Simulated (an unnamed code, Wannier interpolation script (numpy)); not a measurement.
**Strain and the Hall conductivities of TiMo**

Aim: follow the Hall conductivities of TiMo as the cell is strained.

Program: the unnamed code. Level of theory: PBE, plane waves, spinors with spin–orbit coupling; Wannier interpolation. Results are calculated unless marked as measured.

## 1. The starting structure

It takes space group Cmmm (No. 65, orthorhombic). Conventional cell: a = 3.187 Å, b = 4.721 Å, c = 4.251 Å, α = 90.00°, β = 90.00°, γ = 90.00°. Nearest to Ti lie 4 Mo at 2.66 Å and 4 Ti at 2.85 Å. Mo has 4 Ti at 2.66 Å and 4 Mo at 2.85 Å nearest. Farther neighbours are not listed.

Structure file:

```cif
data_structure
_symmetry_space_group_name_H-M 'Cmmm'
_symmetry_Int_Tables_number 65
_cell_length_a 3.1871
_cell_length_b 4.7208
_cell_length_c 4.2507
_cell_angle_alpha 90.000
_cell_angle_beta 90.000
_cell_angle_gamma 90.000
_cell_volume 63.96
loop_
_atom_site_label
_atom_site_type_symbol
_atom_site_symmetry_multiplicity
_atom_site_Wyckoff_symbol
_atom_site_fract_x
_atom_site_fract_y
_atom_site_fract_z
_atom_site_occupancy
Ti1 Ti 2 c 0.50000 0.00000 0.50000 1
Mo1 Mo 2 a 0.00000 0.00000 0.00000 1
```

The cell is taken from the Materials Project. The cell comes from a database of computed structures and need not be a phase that has been made.

## 2. The state with spin–orbit coupling, the unnamed code

A spin Hall current needs spin–orbit coupling here, so the states are spinors from the start. The run fixes the density and the energy scale for the windows of the Wannier step. A path through the zone is solved too, as a test for the model.

input.yaml

```yaml
crystal:
  lattice:
    - [1.593572, -2.3604228448, 0.0]
    - [1.593572, 2.3604228448, 0.0]
    - [0.0, 0.0, 4.2507215034]
  atoms:
    - { symbol: Ti, position: [0.5, 0.5, 0.5] }
    - { symbol: Mo, position: [0.0, 0.0, 0.0] }
kpoints:
  mp_grid: { grid: [8, 8, 5] }
  band_path:
    path:
      - [0.0, 0.0, 0.0]
      - [-0.5, 0.5, 0.0]
      - [-0.3639472297, 0.6360527703, 0.0]
      - [0.3639472297, 0.3639472297, 0.0]
      - [0.0, 0.0, 0.0]
      - [0.0, 0.0, 0.5]
    npoints: 15
scf:
  occupations: { method: fermi_dirac, width: 0.05 }
  n_extra_bands: 28
  max_iter: 120
hamiltonian:
  xc: pbe
magnetization:
  noncollinear: true
  spin_orbit: true
output:
  write_bands: true
  eigenvalues: true
checkpoint:
  write: ck
```

Run with:

```
> dft run input.yaml --threads 4 --pin off --max-ram 9216MiB --backend cpu --events-out ev --progress --plain --runs-dir out
```

Numbers of over 12 decimals in the logs are rounded to 6 here.

The program printed:

```text
scf.n_extra_bands = 28 over 26 filled bands (N_el = 26.0): the run solves 54 bands
Engine: dft, x86_64-unknown-linux-gnu
Pseudopotentials: kind: paw_fr
Pseudopotential: Ti, paw_fr, valence charge 12, recommended cutoff 420 eV (normal), Ti.paw#standard-fr
Pseudopotential: Mo, paw_fr, valence charge 14, recommended cutoff 420 eV (normal), Mo.paw#standard-fr
Functional definition: PBE
[...]
k-point 0: bands = [... 22 lower, 16.7408, 16.7408, 17.1842, 17.1842, 18.2976, 18.2976, 19.5237, 19.5237, ... 24 higher]
  k-point 1: bands = [... 22 lower, 17.1358, 17.1358, 17.3261, 17.3261, 18.0766, 18.0766, 18.5878, 18.5878, ... 24 higher]
  k-point 2: bands = [... 22 lower, 17.0328, 17.0328, 17.6657, 17.6657, 17.9215, 17.9215, 18.2290, 18.2290, ... 24 higher]
  k-point 62: bands = [... 22 lower, 16.2705, 16.2705, 16.8438, 16.8438, 18.5937, 18.5937, 19.0348, 19.0348, ... 24 higher]
[key lines of the parts left out:]
SCF converged after 9 iterations
Magnetization: |M| = 0.0000 μB,  M = (+0.0000, +0.0000, +0.0000) μB
Free energy (F): -7457.094690 eV
Fermi energy:    17.237574 eV
```

Run time: 5 s. Hardware: 4 threads of AMD EPYC 9R14 (Zen 4), shared host; peak memory 0.64 GiB.

This step gave:

```yaml
fermi_energy: 17.24 eV
```

The run, held to time reversal, converged; its Fermi energy lies at 17.24 eV on this program's zero.

## 3. Overlaps and projections

Hall sums need up to millions of k-points, far too many to solve directly. Wannier functions carry the Hamiltonian from a coarse mesh to any point. States in the frozen window are kept exactly on the mesh, and the wide outer window gives the s and p orbitals states to project on.

Trial orbitals: Ti 4s, Ti 4p, Ti 3d, Mo 5s, Mo 5p and Mo 4d (36 spinor functions). The windows are counted from the Fermi energy of the run before: outer to 39.2 eV above it, frozen to 3.0 eV.

input.yaml, the sections that differ from step 2:

```yaml
kpoints:
  mp_grid: { grid: [8, 8, 5] }
checkpoint:
  read: ck
output:
  wannier:
    kmesh: [5, 5, 3]
    projections:
      - { species: Ti, l: s, shell: 4 }
      - { species: Ti, l: p, shell: 4 }
      - { species: Ti, l: d, shell: 3 }
      - { species: Mo, l: s, shell: 5 }
      - { species: Mo, l: p, shell: 5 }
      - { species: Mo, l: d, shell: 4 }
    seedname: w
    disentanglement: { window: [10.75, 56.44], frozen_window: [10.75, 20.24] }
# crystal, scf, hamiltonian, magnetization: as in step 2
```

The program printed:

```text
Ti: the file doesn't list 4p, so it is added from the neutral free atom; the dataset's partial waves leave at most 2.0e-3 of an orbital's norm unspanned inside its sphere
Mo: the file doesn't list 5p, so it is added from the neutral free atom; the dataset's partial waves leave at most 2.4e-3 of an orbital's norm unspanned inside its sphere
[...]
Crystal: 2 atoms, lattice volume = 31.978 Å³
[...]
k-point 0: bands = [... 22 lower, 16.7408, 16.7408, 17.1842, 17.1842, 18.2976, 18.2976, 19.5237, 19.5237, ... 24 higher]
  k-point 1: bands = [... 22 lower, 17.1358, 17.1358, 17.3261, 17.3261, 18.0766, 18.0766, 18.5878, 18.5878, ... 24 higher]
  k-point 2: bands = [... 22 lower, 17.0328, 17.0328, 17.6656, 17.6656, 17.9215, 17.9215, 18.2290, 18.2290, ... 24 higher]
  k-point 62: bands = [... 22 lower, 16.2705, 16.2705, 16.8438, 16.8438, 18.5937, 18.5937, 19.0348, 19.0348, ... 24 higher]
[key lines of the parts left out:]
SCF converged after 2 iterations
Magnetization: |M| = 0.0000 μB,  M = (+0.0000, +0.0000, +0.0000) μB
Free energy (F): -7457.094690 eV
Fermi energy:    17.237554 eV
```

Elapsed: 8 s, on 4 threads; peak memory 0.65 GiB.

The run wrote the overlaps, projections and energies for the next step.

## 4. Berry-phase sums

The spin Berry curvature peaks sharply where spin–orbit coupling splits states near the Fermi energy, so the sum is repeated on finer meshes, and a temperature smooths the occupation step.

A script picks the subspace from the projections, lowers the spread by a short descent, and takes spin and orbital operators from the orthonormalised projections. Pairs of states closer than 0.02 eV are damped in the spin and orbital sums (the key broadening serves the optics alone). Meshes are rounded to multiples of the Wannier mesh, and the results are averaged over the point group, which imposes its zeros and equalities. The tops of the windows are set anew from the energies on the Wannier mesh. 

berry.in

```
seed = w
model = projections
fermi_energy = 17.23757
temperature = 300
threads = 4
electrons = 10
meshes = 20 20 12  40 40 24  60 60 36
reduce_mesh = true
outer_window = 10.75 55.38
frozen_window = 10.75 20.24
subspace_iterations = 15
spread_steps = 150
start = atomic
broadening = 0.1
bands_file = bands.tsv
path = 0 0 0  -0.5 0.5 0  -0.36394723 0.63605277 0  0.36394723 0.36394723 0  0 0 0  0 0 0.5
check_window = 1.5
```

Run with:

```
> python berry.py berry.in
```

The program printed:

```text
Wannier interpolation of Berry-phase quantities

 bands 84, functions 36, k-points 75 (5 5 3), neighbours 8
 states in the outer window: 62 to 66; frozen: 12 to 22
 subspace: Omega_I = 31.3061 A^2 after 15 iterations; least singular value of the projections 3.69e-02; spread descent 150 steps; share on the trial orbitals 0.9864
 total spread 38.0666 A^2
   n      centre (A)                     spread (A^2)
   1    1.5928    0.5337    1.6163     1.1774
   2    1.5945   -0.5438    2.6279     1.1781
   3    1.5934    0.5416    2.6322     1.1801
   4    1.5937   -0.5339    1.6145     1.1813
   5    2.3606    0.0002    2.1247     1.1611
   6    0.8265   -0.0004    2.1259     1.1605
[...]
sums are averaged over 16 operations of the point group (8 with time reversal)
 Fermi level of the model for 10 electrons at 300 K: 17.2024 eV (-35 meV from the typed one)

 bands on the path within 1.5 eV of the Fermi level: miss against the run's own, r.m.s. 20.9 meV, largest 85 meV (850 levels)
 model ready after 16 s

 anomalous Hall conductivity at the Fermi level (S/cm)
   mesh            T = 0: yz          zx          xy    |  T: yz          zx          xy       seconds   points summed
   20   20   12          0.0         0.0         0.0  |         0.0         0.0         0.0       2.4      4800
   40   40   24          0.0         0.0         0.0  |         0.0         0.0         0.0       3.8      7875
   60   60   36          0.0         0.0         0.0  |         0.0         0.0         0.0      10.8     22575
 mesh 20 20 12: spin Hall z:xy x:yz y:zx     -82.8     116.3    -381.6; orbital    4135.9    3703.1    3582.4; Nernst   0.000   0.000   0.000
 mesh 40 40 24: spin Hall z:xy x:yz y:zx     -94.4     108.8    -370.9; orbital    4081.5    3671.0    3606.5; Nernst   0.000   0.000   0.000
 mesh 60 60 36: spin Hall z:xy x:yz y:zx     -95.8     115.9    -377.7; orbital    4080.2    3683.0    3619.9; Nernst   0.000   0.000   0.000
 largest part removed by the averaging on the shifted mesh 20 20 12 (noise of model and mesh): ahc 12, shc 50, ohc 96

 at the Fermi level, T = 300 K: states below 9.999, density of states 2.229 /eV a cell
[...]
plasma energies xx yy zz (eV):    6.743    6.746    6.554
[...]
spin Hall conductivity ((hbar/e) S/cm); rows current, columns field
   x         0.0        0.0        0.0
             0.0        0.0      115.9
             0.0     -121.1        0.0
   y         0.0        0.0      381.0
             0.0        0.0        0.0
          -377.7        0.0        0.0
   z         0.0      -95.8        0.0
           104.7        0.0        0.0
             0.0        0.0        0.0
 orbital (atom-centred) Hall conductivity ((hbar/e) S/cm); rows current, columns field
   x         0.0        0.0        0.0
             0.0        0.0     3683.0
             0.0    -3499.4        0.0
   y         0.0        0.0    -3849.1
             0.0        0.0        0.0
          3619.9        0.0        0.0
   z         0.0     4080.2        0.0
         -3819.9        0.0        0.0
             0.0        0.0        0.0
[...]
done after 33 s
```

Run time: 33 s. Hardware: 4 threads; peak memory 0.42 GiB.

Counting electrons on the dense mesh moves the Fermi energy by -35 meV from the typed one; the mesh and smearing of the self-consistent run and the miss of the model all enter. All sums of the script use the moved value.

The model follows the run's bands within 1.5 eV of the Fermi energy to 21 meV r.m.s. and 85 meV at worst, inside the 50 and 400 meV that were set as limits.

On the meshes from coarse to fine the spin Hall component z:xy at 300 K reads -83, -94 and -96 (hbar/e) S/cm. The last step changes it by about 1 %.

T = 300 K, mesh [60, 60, 36]. The spin Hall conductivity by shift of the Fermi energy, zero at the neutral filling; values in (hbar/e) S/cm:

| shift of the Fermi energy (eV) | z:xy | x:yz | y:zx |
| --- | --- | --- | --- |
| -1.50 | -198 | -71.2 | -178 |
| -1.40 | -157 | 100 | -224 |
| -1.30 | -174 | 343 | -30.5 |
| -1.20 | -261 | 159 | 90.5 |
| -1.10 | -175 | -24.6 | 66.3 |
| -1.00 | -151 | -63.3 | 93.8 |
| -0.90 | -29.8 | -168 | 233 |
| -0.80 | -136 | -270 | 216 |
| -0.65 | -457 | -483 | 105 |
| -0.55 | -486 | -336 | 237 |
| -0.45 | -343 | -95.8 | 73.3 |
| -0.35 | -281 | 35.1 | 35.2 |
| -0.25 | -261 | 74 | -18.9 |
| -0.15 | -206 | 79.4 | -106 |
| -0.05 | -113 | 122 | -307 |
| 0.00 | -95.8 | 116 | -378 |
| 0.05 | -91.5 | 83 | -385 |
| 0.15 | -88.1 | -20.3 | -309 |
| 0.25 | -109 | -98.2 | -277 |
| 0.35 | -107 | -131 | -380 |
| 0.45 | -122 | -126 | -484 |
| 0.55 | -194 | -282 | -482 |
| 0.65 | -305 | -423 | -375 |
| 0.80 | -349 | -426 | -211 |
| 0.90 | -376 | -320 | -183 |
| 1.00 | -290 | -274 | -260 |
| 1.10 | -174 | -295 | -350 |
| 1.20 | -152 | -285 | -312 |
| 1.30 | -156 | -201 | -295 |
| 1.40 | -161 | -179 | -216 |
| 1.50 | -235 | -165 | -252 |

## 5. SCF on spinors, the unnamed code

The cell is changed (axial strain +0.040, counted from the unstrained cell), and the chain is run anew.

The cell differs from the one that the last finished run ended in (a 2.848 → 2.793 Å, b 2.848 → 2.793 Å, c 4.251 → 4.421 Å).

input.yaml, the sections that differ from step 3:

```yaml
crystal:
  lattice:
    - [1.56262591, -2.31458503, 0.0]
    - [1.56262591, 2.31458503, 0.0]
    - [0.0, 0.0, 4.42075036]
  atoms:
    - { symbol: Ti, position: [0.5, 0.5, 0.5] }
    - { symbol: Mo, position: [0.0, 0.0, 0.0] }
kpoints:
  mp_grid: { grid: [8, 8, 5] }
  band_path:
    path:
      - [0.0, 0.0, 0.0]
      - [-0.5, 0.5, 0.0]
      - [-0.3639472297, 0.6360527703, 0.0]
      - [0.3639472297, 0.3639472297, 0.0]
      - [0.0, 0.0, 0.0]
      - [0.0, 0.0, 0.5]
    npoints: 15
output:
  write_bands: true
  eigenvalues: true
checkpoint:
  write: ck
# scf, hamiltonian, magnetization: as in step 3
```

Run with:

```
> dft run input.yaml --threads 4 --pin off --max-ram 9216MiB --backend cpu --events-out ev --progress --plain --runs-dir out
```

The program printed:

```text
[...]
Crystal: 2 atoms, lattice volume = 31.978 Å³
Basis set: ecut = 420 eV, 617 PW (Γ)
Bands: 54, of which v1, the nominal top of the filled ones, is band 26 counted from 1 (25 counted from 0)
Symmetry: 8 space group operations + 8 with time reversal
[...]
k-points: 63 of 320
Projection manifold: j_resolved (fully-relativistic pseudo-atomic orbitals)
[...]
k-point 0: bands = [... 22 lower, 17.2070, 17.2070, 17.2424, 17.2424, 18.0771, 18.0771, 19.2435, 19.2435, ... 24 higher]
  k-point 1: bands = [... 22 lower, 17.2740, 17.2740, 17.5609, 17.5609, 17.9171, 17.9171, 18.2173, 18.2173, ... 24 higher]
  k-point 2: bands = [... 22 lower, 16.6248, 16.6248, 17.6285, 17.6285, 17.7735, 17.7735, 18.5083, 18.5083, ... 24 higher]
  k-point 62: bands = [... 22 lower, 16.3105, 16.3105, 17.0215, 17.0215, 18.4487, 18.4487, 19.0729, 19.0729, ... 24 higher]
[key lines of the parts left out:]
SCF converged after 9 iterations
Magnetization: |M| = 0.0000 μB,  M = (+0.0000, +0.0000, +0.0000) μB
Free energy (F): -7457.089267 eV
Fermi energy:    17.211640 eV
```

Elapsed: 4.9 s, on 4 threads; peak memory 0.64 GiB; 18 s of CPU time.

Read from the output:

* Fermi energy: 17.21 eV

The run, held to time reversal, converged; its Fermi energy lies at 17.21 eV on this program's zero.

## 6. The Wannier set

The Wannier step is made anew for this run.

Trial orbitals: Ti 4s, Ti 4p, Ti 3d, Mo 5s, Mo 5p and Mo 4d (36 spinor functions). The windows are counted from the Fermi energy of the run before: outer to 39.2 eV above it, frozen to 3.0 eV.

input.yaml, the sections that differ from step 5:

```yaml
kpoints:
  mp_grid: { grid: [8, 8, 5] }
checkpoint:
  read: ck
output:
  wannier:
    kmesh: [5, 5, 3]
    projections:
      - { species: Ti, l: s, shell: 4 }
      - { species: Ti, l: p, shell: 4 }
      - { species: Ti, l: d, shell: 3 }
      - { species: Mo, l: s, shell: 5 }
      - { species: Mo, l: p, shell: 5 }
      - { species: Mo, l: d, shell: 4 }
    seedname: w
    disentanglement:
      window: [10.74, 56.41]
      frozen_window: [10.74, 20.21]
      conv_tol: 1.0e-07
      mix: 0.5
    minimise: true
    conv_tol: 1.0e-05
    max_iter: 1500
    write_tb: true
# crystal, scf, hamiltonian, magnetization: as in step 5
```

The program printed:

```text
[...]
Crystal: 2 atoms, lattice volume = 31.978 Å³
Basis set: ecut = 420 eV, 617 PW (Γ)
Bands: 54, of which v1, the nominal top of the filled ones, is band 26 counted from 1 (25 counted from 0)
Symmetry: 8 space group operations + 8 with time reversal
[...]
k-points: 63 of 320
Projection manifold: j_resolved (fully-relativistic pseudo-atomic orbitals)
[...]
k-point 2: bands = [... 22 lower, 16.6248, 16.6248, 17.6285, 17.6285, 17.7735, 17.7735, 18.5082, 18.5082, ... 24 higher]
  k-point 62: bands = [... 22 lower, 16.3105, 16.3105, 17.0214, 17.0214, 18.4486, 18.4486, 19.0729, 19.0729, ... 24 higher]
Wannier search: line search 1 of at most 1500: gauge-dependent spread (as the search counts it) 19.4134514 Å², largest recent change 7.7e0 Å² and fall left 1.0e-1 Å² against conv_tol 1.0e-5 Å², 0 stops escaped
[key lines of the parts left out:]
SCF converged after 2 iterations
Magnetization: |M| = 0.0000 μB,  M = (+0.0000, +0.0000, +0.0000) μB
Free energy (F): -7457.089267 eV
Fermi energy:    17.211645 eV
```

Elapsed: 20 s, on 4 threads; peak memory 0.88 GiB.

Numbers from this step:

| Item | Value |
| --- | --- |
| gauge-invariant spread | 30.72 Å² |
| total spread | 36.95 Å² |
| line searches of the spread | 44 |
| subspace iterations | 253 |
| mean miss of frozen states between mesh points | 0.006587 eV |

## 7. Sums over the zone

The script again builds its own model from the overlaps and sums it.

berry.in

```
seed = w
model = projections
fermi_energy = 17.21164
temperature = 300
threads = 4
electrons = 10
meshes = 20 20 12  40 40 24  60 60 36
reduce_mesh = true
outer_window = 10.74 55.51
frozen_window = 10.74 20.21
subspace_iterations = 15
spread_steps = 150
start = atomic
broadening = 0.05
bands_file = bands.tsv
path = 0 0 0  -0.5 0.5 0  -0.36394723 0.63605277 0  0.36394723 0.36394723 0  0 0 0  0 0 0.5
check_window = 1.5
```

Run with:

```
> python berry.py berry.in
```

The program printed:

```text
Wannier interpolation of Berry-phase quantities

 bands 86, functions 36, k-points 75 (5 5 3), neighbours 8
 states in the outer window: 64 to 68; frozen: 12 to 22
 subspace: Omega_I = 31.0162 A^2 after 15 iterations; least singular value of the projections 4.13e-02; spread descent 150 steps; share on the trial orbitals 0.9865
 total spread 37.8603 A^2
   n      centre (A)                     spread (A^2)
   1    2.3410    0.0052    2.2221     1.1470
   2    1.5758    0.5718    1.7085     1.1682
   3    1.5612   -0.4306    2.7968     1.2271
   4    1.5647    0.5147    2.7629     1.1590
   5    0.7918    0.0108    2.2232     1.1604
   6    0.8029   -0.0002    2.2036     1.1629
[...]
sums are averaged over 16 operations of the point group (8 with time reversal)
 Fermi level of the model for 10 electrons at 300 K: 17.2141 eV (+2 meV from the typed one)

 bands on the path within 1.5 eV of the Fermi level: miss against the run's own, r.m.s. 25.0 meV, largest 148 meV (883 levels)
 model ready after 16 s

 anomalous Hall conductivity at the Fermi level (S/cm)
   mesh            T = 0: yz          zx          xy    |  T: yz          zx          xy       seconds   points summed
   20   20   12          0.0         0.0         0.0  |         0.0         0.0         0.0       2.5      4800
   40   40   24          0.0         0.0         0.0  |         0.0         0.0         0.0       3.8      7875
   60   60   36          0.0         0.0         0.0  |         0.0         0.0         0.0      10.6     22575
 mesh 20 20 12: spin Hall z:xy x:yz y:zx    -123.2     105.6    -292.3; orbital    4381.4    3551.6    3273.1; Nernst   0.000   0.000   0.000
 mesh 40 40 24: spin Hall z:xy x:yz y:zx    -141.5      85.6    -292.1; orbital    4375.8    3642.0    3251.2; Nernst   0.000   0.000   0.000
 mesh 60 60 36: spin Hall z:xy x:yz y:zx     -97.4      87.4    -297.4; orbital    4366.7    3639.3    3260.1; Nernst   0.000   0.000   0.000
 largest part removed by the averaging on the shifted mesh 20 20 12 (noise of model and mesh): ahc 7, shc 31, ohc 215

 at the Fermi level, T = 300 K: states below 10.000, density of states 2.764 /eV a cell
[...]
plasma energies xx yy zz (eV):    7.039    6.609    6.581
[...]
spin Hall conductivity ((hbar/e) S/cm); rows current, columns field
   x         0.0        0.0        0.0
             0.0        0.0       87.4
             0.0      -83.4        0.0
   y         0.0        0.0      294.5
             0.0        0.0        0.0
          -297.4        0.0        0.0
   z         0.0      -97.4        0.0
            78.7        0.0        0.0
             0.0        0.0        0.0
 orbital (atom-centred) Hall conductivity ((hbar/e) S/cm); rows current, columns field
   x         0.0        0.0        0.0
             0.0        0.0     3639.3
             0.0    -4246.6        0.0
   y         0.0        0.0    -3486.8
             0.0        0.0        0.0
          3260.1        0.0        0.0
   z         0.0     4366.7        0.0
         -4081.6        0.0        0.0
             0.0        0.0        0.0
[...]
done after 33 s
```

It took 33 s on 4 threads; peak memory 0.43 GiB.

The model follows the run's bands within 1.5 eV of the Fermi energy to 25 meV r.m.s. and 148 meV at worst, inside the 50 and 400 meV that were set as limits.

On the meshes from coarse to fine the spin Hall component z:xy at 300 K reads -123, -142 and -97 (hbar/e) S/cm. The last step changes it by about 45 %, so the sum is not converged.

(Part 1 of 2 ends here.)

[Logs and program files are shortened in this print: banners, set-up blocks, solver, clock and traceback lines can be left out without a mark of their own.]

[Logs are printed without paths, hosts, clocks, repeated set-up lines and the standing remarks that a program may print on its own settings, such as how far it seeks lower states.]

[Hosts, paths, dates, database ids (printed as entryN), source tags and the programs' standing remarks are cut or masked in the printed files.]

[Where a cell is said to come from a database of computed structures, the database is the Materials Project.]

[Lattice constants of own cells that a recipe calls measured were typed without a cited source.]
